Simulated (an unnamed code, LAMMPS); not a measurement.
**A ladder of settings on amorphous poly(p-phenylene) (as short chains C26H22) at 500 K (144 atoms)**

One fixed geometry of amorphous poly(p-phenylene) (as short chains C26H22) at 500 K (144 atoms) is solved on a ladder of settings. A setting counts as converged where the r.m.s. difference of forces stays under 1 % of the r.m.s. force.

Main program and level: unnamed code; Kohn-Sham DFT, PBE+D3(BJ), PAW (set soft_2), plane waves.

## 1. Starting point

The cell holds 144 atoms: 78 C and 66 H. Cell: a = 11.754 Å, b = 11.754 Å, c = 11.754 Å, α = 90.0°, β = 90.0°, γ = 90.0°. 3 poly(p-phenylene) chains of 4 units with methyl end groups placed at random, at 1.03 g/cm³; overlaps pushed apart, then 20 ps at 800 K with MMFF94 bonds, angles, torsions, charges and radii (Halgren, J. Comput. Chem. 17, 490 (1996)) in harmonic and 12-6 forms. Snapshot after 30 ps at 500 K and fixed volume.

Limits known from the start: The network of contacts between molecules at the start is that of the classical potential that made the cell, and needn't be the one that DFT or experiment would give. The density was typed from a rule of thumb and may lie off the real one at this temperature. The Brillouin zone is sampled at Γ only, in a cell whose shortest periodic width is 12 Å.

## 2. Making the structure

A classical potential makes the cell.

This step: classical MD, MMFF94 bonds, angles, torsions, charges and radii (Halgren, J. Comput. Chem. 17, 490 (1996)) in harmonic and 12-6 forms; charges of ions scaled by 0.8 (LAMMPS 22 Jul 2025 - Update 4).

File in.lmp:

```
# amorphous poly(p-phenylene)
units real
atom_style full
boundary p p p
bond_style harmonic
angle_style harmonic
dihedral_style opls
improper_style harmonic
special_bonds lj 0 0 0.5 coul 0 0 0.75
read_data data.lmp
neigh_modify delay 0 every 1 check yes one 4000
comm_modify cutoff 12.0
timestep 0.5
thermo_style custom step time temp pe press density
thermo_modify norm yes
# push overlapping molecules apart
pair_style soft 2.6
pair_coeff * * 0.0
variable a equal ramp(1,60)
fix ad all adapt 1 pair soft a * * v_a
velocity all create 800 808828 mom yes dist gaussian
fix lim all nve/limit 0.03
fix lan all langevin 800 800 50 808829 zero yes
thermo 1000
run 3000 post no
unfix ad
pair_style lj/cut/coul/long 9.0
pair_modify mix arithmetic tail yes
pair_coeff 1 1 0.0678 3.3680   # C
pair_coeff 2 2 0.0678 3.5860   # C
pair_coeff 3 3 0.0216 2.5400   # H
kspace_style pppm 1.0e-4
thermo 100
minimize 1e-5 1e-3 300 3000
# [... 15 lines left out ...]
compute msd all msd com yes
thermo 7500
fix md all nvt temp 500 500 100
run 30000 post no
print "== T500: mean square displacement over the hold $(c_msd[4]:%.2f) A^2"
unfix md
uncompute msd
write_dump all custom T500.dump id type xs ys zs modify sort id
```

On the command line:

```sh
> lmp -in in.lmp -log none -nocite
```

Numbers of over 12 decimals in the logs are rounded to 6 here.

Output:

```text
LAMMPS (22 Jul 2025 - Update 4)
Reading data file ...
  orthogonal box = (0 0 0) to (11.75411 11.75411 11.75411)
  144 atoms
  orthogonal box = (0 0 0) to (11.75411 11.75411 11.75411)
  153 bonds
  252 angles
  360 dihedrals
  72 impropers
   Step          Time           Temp          PotEng         Press         Density
         0   0              800            1.4636755     -24294.758      1.0260011
      1000   500            697.12074      2.826004       26893.415      1.0260011
      2000   1000           664.94352      2.9757015      14478.976      1.0260011
      3000   1500           664.75861      2.6780597      24442.168      1.0260011
Loop for 3000 steps with 144 atoms
PPPM initialization ...
  G vector (1/distance) = 0.26364098
  grid = 5 5 5
  estimated relative force accuracy = 1.6840168e-05
   Step          Time           Temp          PotEng         Press         Density
      3000   1500           664.75861      2.7605593      34854.636      1.0260011
      3100   1550           664.75861      0.58615974     11799.106      1.0260011
      3200   1600           664.75861      0.55334558     10370.496      1.0260011
      3300   1650           664.75861      0.53488578     10989.376      1.0260011
Loop for 300 steps with 144 atoms
[... 2 lines left out ...]
  Energy initial, next-to-last, final =
      2.76055934147198  0.534992924506272  0.534885780372818
  Force two-norm initial, final = 693.5493 5.1223151
  Iterations, force evaluations = 300 600
   Step          Time           Temp          PotEng         Press         Density
         0   0              800            0.53488578     12612.096      1.0260011
      1000   500            687.59797      2.3699568      10017.119      1.0260011
      2000   1000           673.96825      2.4142232      22045.962      1.0260011
Loop for 2000 steps with 144 atoms
   Step          Time           Temp          PotEng         Press         Density
      2000   1000           673.96825      2.4142232      22045.962      1.0260011
[... 5 lines left out ...]
Loop for 20000 steps with 144 atoms
   Step          Time           Temp          PotEng         Press         Density
[... 4 lines left out ...]
Loop for 20000 steps with 144 atoms
   Step          Time           Temp          PotEng         Press         Density
[... 2 lines left out ...]
     52500   51500          459.48175      1.7534379      7728.024       1.0260011
     60000   59000          462.48876      1.7989117      5311.8635      1.0260011
     67500   66500          495.97837      1.8926384      18975.493      1.0260011
     72000   71000          476.13772      1.8189011      2607.8315      1.0260011
Loop for 30000 steps with 144 atoms
== T500: mean square displacement over the hold 3.39 A^2
```

The input also reads data.lmp (atoms, bonds and types; not printed here).

## 3. Plane-wave single point

The first run fixes the reference, at a cutoff of 420 eV.

File input.yaml:

```yaml
crystal:
  lattice:
    - [11.75411, 0.0, 0.0]
    - [0.0, 11.75411, 0.0]
    - [0.0, 0.0, 11.75411]
  atoms:
    - { symbol: C, position: [0.44434, 0.27204, 0.25708] }
    - { symbol: C, position: [0.3289, 0.30825, 0.21085] }
    - { symbol: C, position: [0.23264, 0.2845, 0.27246] }
    - { symbol: C, position: [0.13338, 0.34185, 0.25429] }
    - { symbol: C, position: [0.12125, 0.41329, 0.16418] }
    - { symbol: C, position: [0.21538, 0.42807, 0.0931] }
    - { symbol: C, position: [0.32292, 0.37173, 0.11456] }
    - { symbol: C, position: [0.01224, 0.46201, 0.13487] }
    - { symbol: C, position: [0.97976, 0.4651, 0.01635] }
    - { symbol: C, position: [0.88923, 0.53804, 0.985] }
    - { symbol: C, position: [0.83507, 0.60816, 0.05935] }
    - { symbol: C, position: [0.8642, 0.59397, 0.17564] }
    - { symbol: C, position: [0.94521, 0.513, 0.21672] }
    - { symbol: C, position: [0.74859, 0.68476, 0.02667] }
    - { symbol: C, position: [0.7574, 0.76964, 0.94071] }
    - { symbol: C, position: [0.66596, 0.83913, 0.93241] }
    - { symbol: C, position: [0.55928, 0.82137, 0.97959] }
    - { symbol: C, position: [0.54804, 0.72966, 0.05259] }
    - { symbol: C, position: [0.64216, 0.66873, 0.07754] }
    - { symbol: C, position: [0.46955, 0.90175, 0.96425] }
    - { symbol: C, position: [0.4155, 0.96283, 0.04994] }
    - { symbol: C, position: [0.33687, 0.04873, 0.03297] }
    - { symbol: C, position: [0.3162, 0.07614, 0.91715] }
    - { symbol: C, position: [0.37522, 0.02313, 0.83032] }
    - { symbol: C, position: [0.44756, 0.93766, 0.85582] }
    - { symbol: C, position: [0.2682, 0.19192, 0.89888] }
    - { symbol: H, position: [0.42595, 0.17978, 0.29404] }
    - { symbol: H, position: [0.4734, 0.3168, 0.33056] }
    - { symbol: H, position: [0.51671, 0.26451, 0.20533] }
    - { symbol: H, position: [0.24323, 0.23196, 0.34744] }
    - { symbol: H, position: [0.0574, 0.32304, 0.30439] }
    - { symbol: H, position: [0.20391, 0.48586, 0.0183] }
    [... 106 atom lines left out ...]
    - { symbol: H, position: [0.6921, 0.11019, 0.62492] }
    - { symbol: H, position: [0.90845, 0.86459, 0.51097] }
    - { symbol: H, position: [0.89784, 0.93271, 0.31632] }
    - { symbol: H, position: [0.88302, 0.02288, 0.74472] }
    - { symbol: H, position: [0.83636, 0.87278, 0.70764] }
    - { symbol: H, position: [0.75313, 0.97987, 0.74208] }
kpoints:
  mp_grid: { grid: [1, 1, 1] }
hamiltonian:
  xc: pbe
  dispersion: d3bj
scf:
  occupations: { method: fixed }
output:
  forces: true
  stress: true
  populations: true
  dos:
    method: { smearing: { sigma: 0.1 } }
    de: 0.1
    projected: { site_lists: { C: [C], H: [H] } }
  eigenvalues: true
  write_density: true
  write_potential: true
  volumetric_format: npy
  elf: true
```

On the command line:

```sh
> dft run input.yaml --threads 4 --pin off --max-ram 8192MiB --backend cpu --events-out ev --progress --plain --runs-dir out
```

Output:

```text
Engine: dft, aarch64-unknown-linux-gnu
Pseudopotentials: kind: paw
Pseudopotential: C, paw, valence charge 4, recommended cutoff 420 eV (normal), C.paw
Pseudopotential: H, paw, valence charge 1, recommended cutoff 420 eV (normal), H.paw
[... 5 lines on functional and potentials left out ...]
Crystal: 144 atoms, lattice volume = 1623.937 Å³
Basis set: ecut = 420 eV, 31559 PW (Γ), exchange–correlation on 160×160×160 points (8 copies of the dense FFT grid, shifted against one another)
Bands: 333, of which v1, the nominal top of the filled ones, is band 189 counted from 1 (188 counted from 0)
Symmetry: 1 space group operations
Space group: P1 (ITA 1), of the structure as read, at distance tolerance 1.2e-4 Å
k-points: 1
[... 5 lines on functional and potentials left out ...]
Initial density: superposition of atomic densities (neutral atoms: chi_scale 0, normalization atom), corrected by the library's trained network
Initial wavefunctions: pseudopotential atomic-orbital guess
Functional: x = pbe(κ = 0.804, μ = 0.219515), c = pbe(β = 0.066725)
SCF iter   1: F=—  HF=-20625.063703 eV  |F-HF|=—  |Δ(HF+E_count)|=         —  Δρ=3.74e-3  dr2=3.40e-1  ethr=1.77e-3  ⟨swp⟩=5.0  Hψ=1157  notcnv=0  defer=141
preconditioner: auto → Resta (q_TF=auto, 2.140 Å⁻¹)  ε∞=2.4  [insulator: Δε(μ)=3.044 eV  Ē_g=14.915 eV  n_scr=256 (ndim 8)  ℏωp=17.9 eV  f_vac=0.244  ε∞_Penn≈2.4]
SCF iter   2: F=—  HF=-20625.032699 eV  |F-HF|=—  |Δ(HF+E_count)|=   3.10e-2  Δρ=1.92e-3  dr2=6.21e-2  ethr=9.01e-5  ⟨swp⟩=3.0  Hψ=574  notcnv=0  defer=142
SCF iter   3: F=—  HF=-20625.045108 eV  |F-HF|=—  |Δ(HF+E_count)|=   1.24e-2  Δρ=7.03e-4  dr2=1.14e-2  ethr=1.64e-5  ⟨swp⟩=3.0  Hψ=319  notcnv=0  defer=142
SCF iter   4: F=—  HF=-20625.046885 eV  |F-HF|=—  |Δ(HF+E_count)|=   1.78e-3  Δρ=2.20e-4  dr2=1.45e-3  ethr=3.03e-6  ⟨swp⟩=2.0  Hψ=348  notcnv=0  defer=142
SCF iter   5: F=—  HF=-20625.047028 eV  |F-HF|=—  |Δ(HF+E_count)|=   1.43e-4  Δρ=9.25e-5  dr2=2.17e-4  ethr=3.83e-7  ⟨swp⟩=2.0  Hψ=373  notcnv=0  defer=142
SCF iter   6: F=—  HF=-20625.047063 eV  |F-HF|=—  |Δ(HF+E_count)|=   3.57e-5  Δρ=3.56e-5  dr2=3.06e-5  ethr=5.75e-8  ⟨swp⟩=2.0  Hψ=346  notcnv=0  defer=141
SCF iter   7: F=—  HF=-20625.047253 eV  |F-HF|=—  |Δ(HF+E_count)|=   1.89e-4  Δρ=1.09e-5  dr2=3.00e-6  ethr=8.10e-9  ⟨swp⟩=2.0  Hψ=483  notcnv=0  defer=140
SCF iter   8: F=—  HF=-20625.047252 eV  |F-HF|=—  |Δ(HF+E_count)|=   1.71e-7  Δρ=4.13e-6  dr2=4.19e-7  ethr=7.94e-10  ⟨swp⟩=2.0  Hψ=359  notcnv=0  defer=140
SCF iter   9: F=-20625.047252 eV  HF=-20625.047252 eV  |F-HF|=3.22e-8  |Δ(HF+E_count)|=   3.71e-8  Δρ=1.60e-6  dr2=7.01e-8  ethr=2.65e-11  ⟨swp⟩=23.0  Hψ=3403  notcnv=0
SCF 1 converged in 9 iterations: F = -20625.047252 eV  dr2 = 7.01e-8
  greatest PAW one-centre occupation: 0.695 electrons in one spin orbital (limit 2), on the C atom at site 119 (counted from 0), in its partial waves of l = 0
WARN: The input density's exchange-correlation potential varies sharply where the density is thin. Do not read a vacuum level from v_tot or v_xc, or from such a field of the output density. On a cell that repeats whose density bears no net charge and no dipole along the vacuum's axis use v_es (v_loc + v_h of the components); [...]
SCF converged after 9 iterations
Free energy (F): -20625.047252 eV
Harris-Foulkes:  -20625.047252 eV  (|F-HF|=3.22e-8)
Internal energy: -20625.047252 eV  (E = F + TS)
E sigma→0 (E₀):  -20625.047252 eV
Fermi energy:    -0.019022 eV
--- Per-component energies (eV) ---
  E_band       = -2646.525860
  E_kinetic    = 8027.322773
  E_local      = -25158.748431  (includes V_loc(G=0)·N_el)
  E_nonlocal   = 2262.817503
  E_hartree    = 9102.746769
  E_xc         = -4340.147664
  E_vxc        = -5400.279381  (∫ρ·V_xc dr)
  E_paw        = -7791.393013  (= ΣΔE_a)
  E_vpaw       = -583.039350  (= ΣTr[D̂ρ^β])
  E_aug_tail   = -0.089900  (compensation charges beyond the density's cutoff)
  E_ewald      = -2718.177544
  E_disp       = -9.377746  (pairwise vdW)
  E_smearing   = -0.000000  (= −TS)
  E_closure    = 0.000000  (closes the sum)
  Σ components = -20625.047252   (vs F -20625.047252, Δ=0.00e0)
--- Forces (eV/Å), atoms counted from 1 ---
  atom   1  C     -2.35515870    -3.29550279     1.42912141
  atom   2  C      2.79953729    -0.41323513     0.28667795
  atom   3  C      0.10506461    -0.22439039     1.53238684
  atom   4  C     -1.03617739    -1.30112904     1.16310786
  atom   5  C      0.58440542     0.04979028    -1.58121595
  atom   6  C      1.26683753    -0.02375533    -1.04682183
  atom   7  C     -1.36183099     3.18422822    -1.37352930
  atom   8  C     -0.02553281    -0.55027092    -2.29188262
  atom   9  C      0.13290708     1.33389847    -0.00831616
  atom  10  C      1.24055376    -1.25427560    -2.22537042
  atom  11  C      1.43926400    -1.02588292     2.48710381
  atom  12  C      0.34659592     0.00631138     0.88049093
  atom  13  C     -1.47164279     1.97629388    -1.81928841
  atom  14  C     -1.84405047     0.36798465    -1.05097493
[...]
atom 143  H      0.92319119    -0.37973718     0.27257915
  atom 144  H     -3.05782047     0.57113203     1.54605686
  max |Σ_I F_I| component: 7.22e-5 eV/Å
--- Stress (GPa, compression-positive) ---
        1.654303      -1.840297      -0.153934
       -1.840298       4.395431      -0.185132
       -0.153934      -0.185132       3.416795
  P = ⅓ Tr σ = 3.1555 GPa (31.555 kbar)
--- Band table (eV) ---
  k-point 0: bands = ["-16.9212", "-16.8366", "-16.8192", "-16.7676", [... 317 levels ...], "10.9180", "10.9310", "10.9351", "10.9835", "11.0375", "11.0800", "11.1098", "11.1565", "11.1980", "11.2528", "11.2976", "11.3143"]
--- Löwdin populations: 144 sites ---
  site symbol       q [e]
     0      C      4.4664
     1      C      3.9391
     2      C      4.1328
[...]
143      H      0.7873
  spilling = 0.012222 (of n_electrons = 378.000000)
```

The job ended after 19 s (4 threads of Arm Neoverse V2, shared host; peak memory 1.7 GiB).

The program notes that the exchange-correlation potential is rough where the density is thin.

Numbers from this run:

```yaml
free_energy: -20625.0473 eV
free_energy_per_atom: -143.2295 eV/atom
scf_cycles: 9
pressure: 3.156 GPa
r_m_s_force_component: 1.123 eV/Å
longest_force: 4.479 eV/Å
fermi_energy: -0.01902 eV
spacing_of_highest_filled_and_lowest_empty_level: 3.002 eV
spilling_of_the_projection: 0.01222
```

The r.m.s. force component of 1.1 eV/Å and the pressure of 3.2 GPa set the scale for the differences below.

## 4. Functional RPBE+D3(BJ)

This functional strengthens the gradient correction of exchange, which tends to weaken binding against PBE. Besides, the parameters of the dispersion term change with the functional.

This step: Kohn-Sham DFT, RPBE+D3(BJ), PAW (set soft_2), plane waves (unnamed code).

input.yaml, the sections that differ from step 3:

```yaml
hamiltonian:
  xc: rpbe
  dispersion: d3bj
output:
  forces: true
  stress: true
  populations: intrinsic
  dos:
    method: { smearing: { sigma: 0.08 } }
    de: 0.1
    projected: { site_lists: { C: [C], H: [H] } }
  eigenvalues: true
# crystal, kpoints, scf: as in step 3
```

Output:

```text
[...]
Crystal: 144 atoms, lattice volume = 1623.937 Å³
Basis set: ecut = 420 eV, 31559 PW (Γ), exchange–correlation on 160×160×160 points (8 copies of the dense FFT grid, shifted against one another)
Bands: 333, of which v1, the nominal top of the filled ones, is band 189 counted from 1 (188 counted from 0)
Symmetry: 1 space group operations
[...]
k-points: 1
[...]
SCF iter   1: F=—  HF=-20756.577094 eV  |F-HF|=—  |Δ(HF+E_count)|=         —  Δρ=5.21e-3  dr2=4.25e-1  ethr=1.77e-3  ⟨swp⟩=5.0  Hψ=1163  notcnv=0  defer=141
[...]
SCF iter   8: F=—  HF=-20756.551949 eV  |F-HF|=—  |Δ(HF+E_count)|=   1.23e-6  Δρ=3.92e-6  dr2=4.64e-7  ethr=7.02e-10  ⟨swp⟩=2.0  Hψ=346  notcnv=0  defer=140
SCF iter   9: F=-20756.551949 eV  HF=-20756.551949 eV  |F-HF|=6.00e-8  |Δ(HF+E_count)|=   1.05e-7  Δρ=1.49e-6  dr2=6.31e-8  ethr=2.65e-11  ⟨swp⟩=18.0  Hψ=2594  notcnv=0
SCF 1 converged in 9 iterations: F = -20756.551949 eV  dr2 = 6.31e-8
[...]
SCF converged after 9 iterations
Free energy (F): -20756.551949 eV
[...]
Internal energy: -20756.551949 eV  (E = F + TS)
E sigma→0 (E₀):  -20756.551949 eV
Fermi energy:    0.098738 eV
[...]
Σ components = -20756.551949   (vs F -20756.551949, Δ=0.00e0)
--- Forces (eV/Å), atoms counted from 1 ---
  atom   1  C     -2.23198522    -3.35864609     1.49152035
  atom   2  C      2.81333357    -0.40495865     0.28058345
  atom   3  C      0.15566338    -0.37089896     1.67806736
  atom   4  C     -1.17602913    -1.31261094     1.26495556
[...]
atom 144  H     -3.04268964     0.56963023     1.50990689
  max |Σ_I F_I| component: 6.00e-5 eV/Å
--- Stress (GPa, compression-positive) ---
        1.868925      -1.971922      -0.142973
       -1.971923       4.765088      -0.220174
       -0.142973      -0.220174       3.748455
  P = ⅓ Tr σ = 3.4608 GPa (34.608 kbar)
--- Band table (eV) ---
[...]
--- intrinsic populations: 144 sites ---
  site symbol       q [e]
     0      C      4.5166
     1      C      3.9806
     2      C      4.1790
[...]
143      H      0.8032
  spilling = 0.000000 (of n_electrons = 378.000000)
```

The job ended after 18 s (4 threads; peak memory 1.7 GiB; 70 s of CPU time).

Forces differ from the reference by 62 meV/Å r.m.s., 5.5 % of their size; the pressure by +0.31 GPa and the gap by +0.023 eV.

(Continued in part 2 of 3.)

[Logs are printed without paths, hosts, clocks, repeated set-up lines and the standing remarks that a program may print on its own settings, such as how far it seeks lower states.]

[Hosts, paths, dates, database ids (printed as entryN), source tags and the programs' standing remarks are cut or masked in the printed files.]

[The MMFF94 radii named for the starting cell were scaled by 0.96; in molecules described by MMFF94, hydrogen bound to N, O or S took a small fixed 12-6 site in their place.]
